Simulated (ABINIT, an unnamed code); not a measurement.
Planning a run of ABINIT 10.8.3 on GeS (Pnma). The input:

```
acell 3*1.0 Angstrom
rprim 
  10.481000000000 0.000000000000 0.000000000000
  0.000000000000 3.646000000000 0.000000000000
  0.000000000000 0.000000000000 4.299000000000
ntypat 2
znucl 32 16
natom 8
typat 1 1 1 1 2 2 2 2
xred 
  0.122100000000 0.250000000000 0.127700000000
  0.377900000000 0.750000000000 0.627700000000
  0.622100000000 0.250000000000 0.372300000000
  0.877900000000 0.750000000000 0.872300000000
  0.849500000000 0.250000000000 0.502300000000
  0.650500000000 0.750000000000 0.002300000000
  0.349500000000 0.250000000000 0.997700000000
  0.150500000000 0.750000000000 0.497700000000
pp_dirpath "pseudos"
pseudos "Ge.upf, S.upf"
ecut 56
ngkpt 1 4 4
nshiftk 1
shiftk 0 0 0
kptopt 1
chksymbreak 0
istwfk *1
occopt 1
irdwfk 1
optdriver 3
nband 73
ecuteps 2.3
inclvkb 2
awtr 1
symchi 1
indata_prefix "in"
outdata_prefix "out"
tmpdata_prefix "tmp"
```

```sh
OMP_NUM_THREADS=1 mpirun -n 8 abinit run.abi > log
```

How long will it take on 8 MPI ranks of AMD EPYC 9R45, shared host, and how much memory?

It took 31 s; on shared hardware allow 15 s to 61 s. Peak host memory was 8.6 GiB.

[Paths, hosts, dates, memory and timing lines, banners, echoed tables and standing remarks are left out of the program output.]

[Logs are printed without paths, hosts, clocks, repeated set-up lines and the standing remarks that a program may print on its own settings, such as how far it seeks lower states.]

[Runs of the session that timed out or met a known fault of the program may be left out.]

[Hosts, paths, dates, database ids (printed as entryN), source tags and the programs' standing remarks are cut or masked in the printed files.]

[G0W0 gaps are taken among the corrected bands and points alone; a level outside them can change the order at an edge.]

[Where the unnamed code stands beside ABINIT at settings called matched, ABINIT's density can come from a denser mesh and the files from another edition; pairs whose starting gaps differed by over 0.03 eV were left out, so agreement reads better than it is.]
